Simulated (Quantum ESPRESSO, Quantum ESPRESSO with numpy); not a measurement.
# Carriers in Al2O3, part 2 of 2

Wanted: the gap, valleys, effective masses and constant-relaxation-time transport of Al2O3.

Quantum ESPRESSO 7.5; DFT PBEsol, scalar-relativistic, plane waves, GBRV ultrasoft pseudopotentials.

So far. Step 6 (Bands along a path): On this path the gap is direct, 4.05 eV, with the valence top at Γ and the conduction bottom at Γ. Step 9 (Effective masses): The refined gap is 4.050 eV, within a few meV of the value on the ground-state mesh.

**10. Transport from the interpolated bands**

Boltzmann transport with one relaxation time: doping only moves the chemical potential, and τ drops out of the Seebeck and Hall coefficients.

This step: DFT PBEsol, scalar-relativistic, plane waves, GBRV ultrasoft pseudopotentials (Quantum ESPRESSO with numpy post-processing).

Numbers from this step:

```
hole density-of-states mass at 300 K     : 1.03 m_e, all valleys
electron density-of-states mass at 300 K : 0.358 m_e, all valleys; rough where light
gap used                                 : 4.050 eV
```

Rigid bands, constant relaxation time; rows that the mesh does not resolve are left out; y agrees with x. Transport, by row, the first 40 of 47 rows:

```tsv
T (K)	doping (cm^-3, + holes)	mu - E_VBM (eV)	S x (uV/K)	S z (uV/K)	sigma/tau x (1/(Ω m s))	sigma/tau z (1/(Ω m s))	kappa_e/tau x (W/(m K s))	kappa_e/tau z (W/(m K s))	S² sigma/tau x (W/(m K² s))	S² sigma/tau z (W/(m K² s))	R_H, B along z (cm³/C)	Lorenz number (1e-8 V²/K²)	conductivity mass (m_e)	minority/majority carriers	mean S with tau ~ 1/DOS (uV/K)
300	-1.00e21	4.871	-10.9	-11.7	5.58e19	4.46e19	4.15e14	3.25e14	6.66e9	6.07e9	-0.00628	2.46	0.541	3.90e-84	-3.6
300	-3.00e20	4.459	-24.9	-25.4	2.03e19	1.70e19	1.47e14	1.22e14	1.25e10	1.09e10	-0.0208	2.41	0.441	1.10e-76	-12.7
300	-1.00e20	4.256	-51.7	-50.9	7.44e18	6.32e18	5.17e13	4.40e13	1.99e10	1.64e10	-0.0623	2.32	0.399	8.40e-73	-31
300	-3.00e19	4.14	-103.9	-103.4	2.35e18	2.01e18	1.51e13	1.29e13	2.54e10	2.15e10	-0.208	2.14	0.378	2.50e-70	-69.6
300	-3.00e18	4.04	-269.9	-270.1	2.42e17	2.08e17	1.38e12	1.17e12	1.76e10	1.51e10	-2.08	1.89	0.367	1.20e-67	-224.8
300	-1.00e18	4.008	-361.6	-361.9	8.07e16	6.93e16	4.52e11	3.85e11	1.06e10	9.07e9	-6.25	1.86	0.366	1.20e-66	-315.2
300	-1.00e17	3.947	-558.7	-559	8.08e15	6.93e15	4.50e10	3.83e10	2.52e9	2.17e9	-62.6	1.85	0.366	1.30e-64	-511.6
300	1.00e17	0.1439	697	692.1	1.60e15	6.49e15	9.37e9	3.42e10	7.77e8	3.11e9	62.9	1.82	0.872	1.30e-64	638.5
300	1.00e18	0.0841	498.9	494	1.60e16	6.49e16	9.38e10	3.43e11	3.98e9	1.58e10	6.29	1.82	0.873	1.30e-66	440.5
300	3.00e18	0.0551	405.1	399.9	4.78e16	1.94e17	2.82e11	1.03e12	7.85e9	3.11e10	2.1	1.83	0.875	1.40e-67	346.9
300	1.00e19	0.0217	304.2	298.4	1.58e17	6.43e17	9.44e11	3.45e12	1.47e10	5.73e10	0.629	1.85	0.88	1.10e-68	246.5
300	3.00e19	-0.0129	217	209.8	4.68e17	1.89e18	2.87e12	1.04e13	2.21e10	8.33e10	0.209	1.9	0.896	1.00e-69	160.8
300	1.00e20	-0.0639	135	124.3	1.51e18	5.91e18	9.82e12	3.50e13	2.75e10	9.13e10	0.0628	2.04	0.947	4.20e-71	82.6
300	3.00e20	-0.1381	81.1	66.4	4.33e18	1.52e19	3.01e13	9.86e13	2.85e10	6.72e10	0.021	2.21	1.06	7.90e-73	35.2
300	1.00e21	-0.276	46.9	29.7	1.34e19	3.51e19	9.83e13	2.47e14	2.96e10	3.10e10	0.00616	2.39	1.36	1.10e-75	3.6
600	-1.00e21	4.867	-25.7	-23.6	5.59e19	4.43e19	8.07e14	6.36e14	3.70e10	2.47e10	-0.00625	2.4	0.542	1.10e-42	-7.4
600	-3.00e20	4.453	-52.1	-50.5	2.01e19	1.68e19	2.80e14	2.32e14	5.46e10	4.28e10	-0.0208	2.32	0.445	1.10e-38	-26.3
600	-1.00e20	4.245	-97.5	-96.4	7.31e18	6.20e18	9.44e13	7.95e13	6.95e10	5.76e10	-0.0625	2.15	0.406	1.90e-36	-62.9
600	-3.00e19	4.116	-174.1	-173.1	2.29e18	1.95e18	2.71e13	2.30e13	6.94e10	5.86e10	-0.208	1.97	0.388	7.50e-35	-130
600	-1.00e19	4.038	-259.1	-258.2	7.74e17	6.62e17	8.79e12	7.45e12	5.19e10	4.41e10	-0.625	1.89	0.383	1.00e-33	-210.8
600	-3.00e18	3.968	-359.2	-358.4	2.33e17	2.00e17	2.60e12	2.21e12	3.01e10	2.57e10	-2.08	1.85	0.38	1.30e-32	-309.2
600	-1.00e18	3.909	-452.7	-452	7.79e16	6.67e16	8.65e11	7.33e11	1.60e10	1.36e10	-6.25	1.84	0.38	1.20e-31	-402.3
600	-1.00e17	3.789	-650.7	-650	7.80e15	6.68e15	8.63e10	7.31e10	3.30e9	2.82e9	-62.5	1.84	0.38	1.30e-29	-600
600	1.00e17	0.3478	805.9	784.1	1.48e15	5.45e15	1.89e10	5.38e10	9.65e8	3.35e9	62.9	1.81	1	1.30e-29	729
600	1.00e18	0.2286	607.6	585.8	1.48e16	5.45e16	1.89e11	5.38e11	5.48e9	1.87e10	6.29	1.81	1	1.30e-31	530.8
600	3.00e18	0.1714	513.3	491.4	4.45e16	1.63e17	5.67e11	1.61e12	1.17e10	3.94e10	2.1	1.81	1.01	1.40e-32	436.4
600	1.00e19	0.1078	410.6	388.4	1.48e17	5.42e17	1.89e12	5.37e12	2.50e10	8.17e10	0.628	1.82	1.01	1.20e-33	333.7
600	3.00e19	0.0472	318.8	296	4.42e17	1.60e18	5.70e12	1.61e13	4.49e10	1.40e11	0.209	1.84	1.02	1.30e-34	242.1
600	1.00e20	-0.0277	224.4	199.6	1.45e18	5.09e18	1.92e13	5.32e13	7.30e10	2.03e11	0.0627	1.91	1.06	8.80e-36	148
600	3.00e20	-0.1161	151.3	122.9	4.22e18	1.35e19	5.88e13	1.53e14	9.66e10	2.05e11	0.0208	2.06	1.15	5.30e-37	74.8
600	1.00e21	-0.2577	97.9	64.6	1.31e19	3.26e19	2.00e14	4.35e14	1.25e11	1.36e11	0.00599	2.37	1.44	1.00e-38	14.7
900	-1.00e21	4.86	-38.6	-35.2	5.55e19	4.38e19	1.18e15	9.15e14	8.26e10	5.42e10	-0.00626	2.35	0.546	1.10e-28	-11.2
900	-3.00e20	4.442	-76.7	-74.4	1.99e19	1.65e19	3.97e14	3.26e14	1.17e11	9.12e10	-0.0209	2.21	0.451	7.80e-26	-41.1
900	-1.00e20	4.225	-135.7	-133.9	7.15e18	6.04e18	1.32e14	1.09e14	1.32e11	1.08e11	-0.0626	2.03	0.415	3.90e-24	-92.5
900	-3.00e19	4.076	-222.3	-220.7	2.22e18	1.89e18	3.83e13	3.20e13	1.10e11	9.20e10	-0.209	1.91	0.4	8.80e-23	-173.2
900	-1.00e19	3.974	-311.4	-309.9	7.50e17	6.38e17	1.26e13	1.05e13	7.27e10	6.13e10	-0.626	1.86	0.396	9.90e-22	-259.9
900	-3.00e18	3.875	-413.1	-411.6	2.26e17	1.92e17	3.75e12	3.14e12	3.85e10	3.26e10	-2.09	1.84	0.394	1.20e-20	-360.6
900	-1.00e18	3.788	-507.1	-505.7	7.54e16	6.42e16	1.25e12	1.05e12	1.94e10	1.64e10	-6.26	1.83	0.393	1.10e-19	-454.4
900	-1.00e17	3.608	-705.3	-703.9	7.54e15	6.42e15	1.25e11	1.05e11	3.75e9	3.18e9	-62.6	1.83	0.393	1.10e-17	-652.5
900	1.00e17	0.5801	882.6	844.3	1.39e15	4.43e15	2.98e10	6.63e10	1.08e9	3.16e9	61.7	1.94	1.17	1.10e-17	783.9
```

Mean of the diagonal. Table of Seebeck coefficient by p-type doping:

```tsv
p-type doping (cm^-3)	300 K (μV/K)	600 K (μV/K)	900 K (μV/K)
1.0e17	695	799	870
1.0e18	497	600	672
3.0e18	403	506	577
1.0e19	302	403	474
3.0e19	215	311	381
1.0e20	131	216	282
3.0e20	76.2	142	202
1.0e21	41.2	86.8	135
```

The density of states has structure finer than the step of the table below, so its rows give means over 0.2 eV, whole bins alone (the curve runs from -1.5 to 5.54 eV). Peaks (eV: height): -1.06: 5.35.

Density of states against energy, zero at the valence-band maximum; means over each step:

```tsv
energy (eV)	density of states (states/eV/cell)
-1.4	4.69
-1.2	4.45
-1.0	4.19
-0.8	3.13
-0.6	2.44
-0.4	0.635
-0.2	0.224
0.0	0.0376
0.2	0
0.4	0
0.6	0
0.8	0
1.0	0
1.2	0
1.4	0
1.6	0
1.8	0
2.0	0
2.2	0
2.4	0
2.6	0
2.8	0
3.0	0
3.2	0
3.4	0
3.6	0
3.8	0
4.0	0.00280
4.2	0.0279
4.4	0.0488
4.6	0.0705
4.8	0.0924
5.0	0.119
5.2	0.151
5.4	0.194
```

Settings: bands on 12×12×12 points, 1081 star functions (5 a point), sums on 88×88×88; no shift of the gap.

The thermal density-of-states mass of electrons, 0.36 mₑ, agrees with 0.36 mₑ from the curvature and the valley count.

**11. Summary of results**

```
gap                                                      : 4.050 eV, direct
valence-band maximum                                     : Γ
conduction-band minimum                                  : Γ
electron masses (mₑ)                                     : 0.341, 0.341, 0.39
hole masses (mₑ)                                         : 0.369, 1.63, 1.63
Seebeck coefficient at 300 K, p-type 1e19 cm⁻³ (x, y, z) : 304, 304, 298 µV/K
```

Al2O3 has a direct gap of 4.05 eV at this level, from Γ to Γ, with conductivity masses of 0.36 mₑ (from the curvature) for electrons and 0.76 mₑ for holes. The conduction valley is nearly isotropic. At 1e20 cm⁻³ and 300 K the power factor over τ is larger for holes, by a factor of 2.6; equal relaxation times are assumed, which favours heavy bands. Between 1e17 and 1e18 cm⁻³ the Seebeck coefficient of holes falls by 198 µV/K, the (k/e) ln 10 = 198 µV/K a decade of a non-degenerate gas. The Lorenz number goes from 1.82 there (1.86 for one parabolic band at constant τ) to 2.39 at 1e21 cm⁻³, near the degenerate limit of 2.44, in 1e-8 V²/K². Semilocal functionals usually give gaps that are too small, and light masses that are too light along with them.

Measured cost of this study's runs, whether or not they are used above (Quantum ESPRESSO's pw.x, PBEsol, Al2O3, 5 atoms, cutoff 45 Ry), all on 4 MPI ranks of Arm Neoverse V1, shared host:

| run | k-mesh | dense mesh | runs | wall time |
| --- | --- | --- | --- | --- |
| SCF | 9×9×9 | – | 2 | 36 to 42 s each |
| cell relaxation | 9×9×9 | – | 1 | 4.3 min |
| states at fixed density | 12×12×12 | 12×12×12 | 1 | 48 s |
| bands at fixed density | – | – | 4 | 5.6 to 38 s each |

Each time is that of one step. Some steps read the files of earlier runs, which need not all be listed here.

[Launcher and loader lines and one remark on files are left out of these logs.]

[Logs are printed without paths, hosts, clocks, repeated set-up lines and the standing remarks that a program may print on its own settings, such as how far it seeks lower states.]

[Hosts, paths, dates, database ids (printed as entryN), source tags and the programs' standing remarks are cut or masked in the printed files.]
